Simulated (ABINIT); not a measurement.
# A GW chain in ABINIT: CsI (Pm-3m)

Aim: the G0W0 gap of CsI (Pm-3m) on PBE with spin-orbit coupling, step by step.

Program: ABINIT 10.8.3. Level of theory: PBE and many-body steps on it, plane waves. Results are calculated unless marked as measured.

## (1) The starting structure

It takes space group Pm-3m (No. 221, cubic). Conventional cell: a = 4.567 Å, b = 4.567 Å, c = 4.567 Å, α = 90.00°, β = 90.00°, γ = 90.00°. Nearest to Cs lie 8 I at 3.95 Å. Nearest to I lie 8 Cs at 3.95 Å. Farther neighbours and most contacts between anions are not listed.

As a file:

```cif
data_structure
_symmetry_space_group_name_H-M 'P 1'
_symmetry_Int_Tables_number 1
_cell_length_a 4.5667
_cell_length_b 4.5667
_cell_length_c 4.5667
_cell_angle_alpha 90.000
_cell_angle_beta 90.000
_cell_angle_gamma 90.000
_cell_volume 95.24
loop_
_atom_site_label
_atom_site_type_symbol
_atom_site_fract_x
_atom_site_fract_y
_atom_site_fract_z
_atom_site_occupancy
Cs1 Cs 0.00000 0.00000 0.00000 1
I2 I 0.50000 0.50000 0.50000 1
```

The cell and positions come from the Crystallography Open Database and are kept as given unless a step says otherwise.

## (2) Ground state

This step: ABINIT 10.8.3; DFT, PBE with spin-orbit coupling, plane waves, norm-conserving pseudopotentials.

The ground-state density comes first.

run.abi reads:

```
acell 3*1.0 Angstrom
rprim 
  4.566700000000 0.000000000000 0.000000000000
  0.000000000000 4.566700000000 0.000000000000
  0.000000000000 0.000000000000 4.566700000000
ntypat 2
znucl 55 53
natom 2
typat 1 2
xred 
  0.000000000000 0.000000000000 0.000000000000
  0.500000000000 0.500000000000 0.500000000000
pp_dirpath "pseudos"
pseudos "Cs.upf, I.upf"
ecut 31
nspinor 2
ngkpt 4 4 4
nshiftk 1
shiftk 0 0 0
kptopt 1
chksymbreak 0
nband 26
occopt 1
tolvrs 1e-10
nstep 60
prtwf 0
optforces 0
optstress 0
indata_prefix "in"
outdata_prefix "out"
tmpdata_prefix "tmp"
```

On the command line:

```
$ OMP_NUM_THREADS=1 mpirun -n 4 abinit run.abi > log
```

Numbers of over 12 decimals in the logs are rounded to 6 here.

What it wrote:

```text
.Version 10.8.3 of ABINIT. v10.8.2 released Aug 2026.

 Symmetries : space group Pm -3 m (#221); Bravais cP (primitive cubic)
================================================================================
 Values of the parameters that define the memory need of the present run
     intxc =       0    ionmov =       0      iscf =       7    lmnmax =      24
     lnmax =      24     mgfft =      45  mpssoang =       7    mqgrid =    3001
     natom =       2  nloc_mem =       1    nspden =       1   nspinor =       2
    nsppol =       1      nsym =      48    n1xccc =    2501    ntypat =       2
    occopt =       1   xclevel =       2
-    mband =          26        mffmem =           1         mkmem =           3
       mpw =        5400          nfft =       91125          nkpt =          10
================================================================================
  Rough estimation (10% accuracy) of disk space for files :
================================================================================

--------------------------------------------------------------------------------
------------- Echo of variables that govern the present computation ------------
--------------------------------------------------------------------------------
 -outvars: echo values of preprocessed input variables --------
            acell      1.8897261259E+00  1.8897261259E+00  1.8897261259E+00 Bohr

      chksymbreak           0
             ecut      3.10000000E+01 Hartree
-          fftalg         312

              ixc     -101130
              kpt      0.00000000E+00  0.00000000E+00  0.00000000E+00
                       2.50000000E-01  0.00000000E+00  0.00000000E+00
                       5.00000000E-01  0.00000000E+00  0.00000000E+00
                       2.50000000E-01  2.50000000E-01  0.00000000E+00
                       5.00000000E-01  2.50000000E-01  0.00000000E+00
                       5.00000000E-01  5.00000000E-01  0.00000000E+00
                       2.50000000E-01  2.50000000E-01  2.50000000E-01
                       5.00000000E-01  2.50000000E-01  2.50000000E-01
                       5.00000000E-01  5.00000000E-01  2.50000000E-01
                       5.00000000E-01  5.00000000E-01  5.00000000E-01
         kptrlatt        4    0    0      0    4    0      0    0    4
          kptrlen      3.45192492E+01
P           mkmem           3
            natom           2
            nband          26
            ngfft          45      45      45
             nkpt          10
          nspinor           2
            nstep          60
             nsym          48
           ntypat           2
              occ      1.000000  1.000000  1.000000  1.000000  1.000000  1.000000
                       1.000000  1.000000  1.000000  1.000000  1.000000  1.000000
                       1.000000  1.000000  1.000000  1.000000  0.000000  0.000000
                       0.000000  0.000000  0.000000  0.000000  0.000000  0.000000
                       0.000000  0.000000
        optforces           0
        optstress           0
            prtwf           0
            rprim      4.5667000000E+00  0.0000000000E+00  0.0000000000E+00
                       0.0000000000E+00  4.5667000000E+00  0.0000000000E+00
[...]
spgroup         221

           tolvrs      1.00000000E-10

             xred      0.0000000000E+00  0.0000000000E+00  0.0000000000E+00
[...]
znucl       55.00000   53.00000

================================================================================

 chkinp: Checking input parameters for consistency.

================================================================================
== DATASET  1 ==================================================================
-   mpi_nproc: 4, omp_nthreads: 1 (-1 if OMP is not activated)

--- !DatasetInfo
iteration_state: {dtset: 1, }
dimensions: {natom: 2, nkpt: 10, mband: 26, nsppol: 1, nspinor: 2, nspden: 1, mpw: 5400, }
cutoff_energies: {ecut:  31.0, pawecutdg:  -1.0, }
electrons: {nelect:   1.60000000E+01, charge:   0.00000000E+00, occopt:   1.00000000E+00, tsmear:   1.00000000E-02, }

 Real(R)+Recip(G) space primitive vectors, cartesian coordinates (Bohr,Bohr^-1):
 R(1)=  8.6298123  0.0000000  0.0000000  G(1)=  0.1158774  0.0000000  0.0000000
 R(2)=  0.0000000  8.6298123  0.0000000  G(2)=  0.0000000  0.1158774  0.0000000
 R(3)=  0.0000000  0.0000000  8.6298123  G(3)=  0.0000000  0.0000000  0.1158774
 Unit cell volume ucvol=  6.4269371E+02 bohr^3
 Angles (23,13,12)=  9.00000000E+01  9.00000000E+01  9.00000000E+01 degrees

 getcut: wavevector=  0.0000  0.0000  0.0000  ngfft=  45  45  45
         ecut(hartree)=     31.000   => boxcut(ratio)=   2.03425

--- Pseudopotential description ------------------------------------------------
- Cs Generated using ONCVPSP code by D. R. Hamann
- 55.00000   9.00000  180418                  znucl, zion, pspdat
12 -101130 3 -1 2414                          pspcod,pspxc,lmax,lloc,mmax
     nproj     2     4     4     2
     spin-orbit psp
        nprojso     4     4     4
  pspatm : epsatm=   22.81320947
         --- l  ekb(1:nproj) -->
[...]
1    6.245935    0.791463    0.024011    0.000130
             2    3.752012    0.910315    0.004014    0.000066
[...]
spin-orbit 1   -0.603740    0.408837    0.110243   -0.002269
  spin-orbit 2    0.149627   -0.067521    0.022360   -0.001784
  spin-orbit 3    0.009363    0.004775   -0.000201   -0.000044
 pspatm: atomic psp has been read  and splines computed

- I Generated using ONCVPSP code by D. R. Hamann
- 53.00000   7.00000  180423                  znucl, zion, pspdat
12 -101130 2 -1 1210                          pspcod,pspxc,lmax,lloc,mmax
     nproj     2     4     4     0
     spin-orbit psp
        nprojso     4     4     0
  pspatm : epsatm=   19.15675463
         --- l  ekb(1:nproj) -->
             0    0.912828    5.952026
             1    3.997763    0.747877    0.008227    0.000022
             2    4.180861    0.714097    0.003511    0.000039
  spin-orbit 1   -0.419626    0.211238    0.050102   -0.000483
  spin-orbit 2    0.305294   -0.042129    0.013865   -0.001013
 pspatm: atomic psp has been read  and splines computed

   6.71519426E+02                                ecore*ucvol(ha*bohr**3)
--------------------------------------------------------------------------------

_setup2: Arith. and geom. avg. npw (full set) are    5296.047    5296.008

================================================================================

--- !BeginCycle
iteration_state: {dtset: 1, }
solver: {iscf: 7, nstep: 60, nline: 4, wfoptalg: 0, }
tolerances: {tolvrs: 1.00E-10, }

     iter   Etot(hartree)      deltaE(h)  residm     vres2
 ETOT  1  -36.433633896292    -3.643E+01 1.685E-02 7.846E+01
 ETOT  2  -36.450190780827    -1.656E-02 7.721E-03 2.770E+00
 ETOT  3  -36.450335250166    -1.445E-04 1.122E-03 2.978E-01
 ETOT  4  -36.450350953241    -1.570E-05 1.322E-03 9.016E-03
 ETOT  5  -36.450351595671    -6.424E-07 7.130E-04 2.394E-04
 ETOT  6  -36.450351633905    -3.823E-08 6.063E-04 5.354E-06
 ETOT  7  -36.450351637310    -3.406E-09 2.059E-04 3.159E-07
 ETOT  8  -36.450351637720    -4.101E-10 1.499E-04 3.388E-08
 ETOT  9  -36.450351637767    -4.654E-11 8.036E-05 1.827E-09
 ETOT 10  -36.450351637772    -5.443E-12 1.207E-04 5.796E-10
 ETOT 11  -36.450351637773    -3.340E-13 4.910E-05 1.794E-11

 At SCF step   11       vres2   =  1.79E-11 < tolvrs=  1.00E-10 =>converged.

--- !ResultsGS
iteration_state: {dtset: 1, }
comment   : Summary of ground state results
lattice_vectors:
- [  8.6298123,   0.0000000,   0.0000000, ]
- [  0.0000000,   8.6298123,   0.0000000, ]
- [  0.0000000,   0.0000000,   8.6298123, ]
lattice_lengths: [   8.62981,    8.62981,    8.62981, ]
lattice_angles: [ 90.000,  90.000,  90.000, ] # degrees, (23, 13, 12)
lattice_volume:   6.4269371E+02
convergence: {deltae: -3.340E-13, res2:  1.794E-11, residm:  4.910E-05, diffor:  0.000E+00, }
etotal    :  -3.64503516E+01
entropy   :   0.00000000E+00
fermie    :   5.97776209E-02
cartesian_stress_tensor: null
pressure_GPa: null
xred      :
- [  0.0000E+00,   0.0000E+00,   0.0000E+00, Cs]
- [  5.0000E-01,   5.0000E-01,   5.0000E-01,  I]
cartesian_forces: null
force_length_stats: {min: null, max: null, mean: null, }

 Integrated electronic density in atomic spheres:
 ------------------------------------------------
 Atom  Sphere_radius  Integrated_density
    1        2.00000          4.46341860
    2        2.00000          2.89677651
================================================================================

 ----iterations are completed or convergence reached----

 Mean square residual over all n,k,spin=   94.384E-08; max=  49.099E-06
 reduced coordinates (array xred) for    2 atoms
       0.000000000000      0.000000000000      0.000000000000
       0.500000000000      0.500000000000      0.500000000000
 rms dE/dt=  0.0000E+00; max dE/dt=  0.0000E+00; dE/dt below (all hartree)
    1       0.000000000000      0.000000000000      0.000000000000
    2       0.000000000000      0.000000000000      0.000000000000

 cartesian coordinates (angstrom) at end:
    1      0.000000     0.000000     0.000000
    2      2.283350     2.283350     2.283350
 length scales=  1.889726125908  1.889726125908  1.889726125908 bohr
              =  1.000000000000  1.000000000000  1.000000000000 angstroms
 prteigrs : about to open file out_EIG
 Fermi (or HOMO) energy (hartree) =   0.05978   Average Vxc (hartree)=  -0.28728
 Eigenvalues (hartree) for nkpt=  10  k points:
 kpt#   1, nband= 26, wtk=  0.01563, kpt=  0.0000  0.0000  0.0000 (reduced coord)
  -0.69703   -0.69703   -0.34006   -0.34006   -0.25095   -0.25095   -0.19076   -0.19076
  -0.19076   -0.19076    0.02092    0.02092    0.05978    0.05978    0.05978    0.05978
   0.19348    0.19348    0.20466    0.20466    0.20466    0.20466    0.33585    0.33585
   0.33593    0.33622
 prteigrs : prtvol=0 or 1, do not print more k-points.

--- !EnergyTerms
iteration_state     : {dtset: 1, }
comment             : Components of total free energy in Hartree
kinetic             :  8.35943605357817E+00
hartree             :  4.04851254483988E+00
xc                  : -1.09203331571624E+01
Ewald energy        : -2.72249608835930E+01
psp_core            :  1.04485140497060E+00
local_psp           : -1.69507626278424E+01
non_local_psp       :  5.19290502743643E+00
total_energy        : -3.64503516377727E+01
total_energy_eV     : -9.91864597217260E+02
band_energy         : -3.20411375326083E+00

== END DATASET(S) ==============================================================
================================================================================

 -outvars: echo values of variables after computation  --------
           etotal     -3.6450351638E+01
            nband          26
             nkpt          10
          spgroup         221
 [... the other variables as echoed above ...]

 Calculation completed.
```

Run time: 46 s. Hardware: 4 MPI ranks of Arm Neoverse V2, shared host; peak memory 0.39 GiB.

Numbers from this step:

```yaml
total_energy: -991.8646 eV
gap: 3.638 eV
k_of_the_valence_top: 0, 0, 0
k_of_the_conduction_bottom: 0, 0, 0
least_direct_gap: 3.638 eV
```

The gap is direct, at Γ.

(Part 1 of 3 ends here.)

[Paths, hosts, dates, memory and timing lines, banners, echoed tables and standing remarks are left out of the program output.]

[Logs are printed without paths, hosts, clocks, repeated set-up lines and the standing remarks that a program may print on its own settings, such as how far it seeks lower states.]

[Runs of the session that timed out or met a known fault of the program may be left out.]

[Hosts, paths, dates, database ids (printed as entryN), source tags and the programs' standing remarks are cut or masked in the printed files.]

[G0W0 gaps are taken among the corrected bands and points alone; a level outside them can change the order at an edge.]

[Where the unnamed code stands beside ABINIT at settings called matched, ABINIT's density can come from a denser mesh and the files from another edition; pairs whose starting gaps differed by over 0.03 eV were left out, so agreement reads better than it is.]
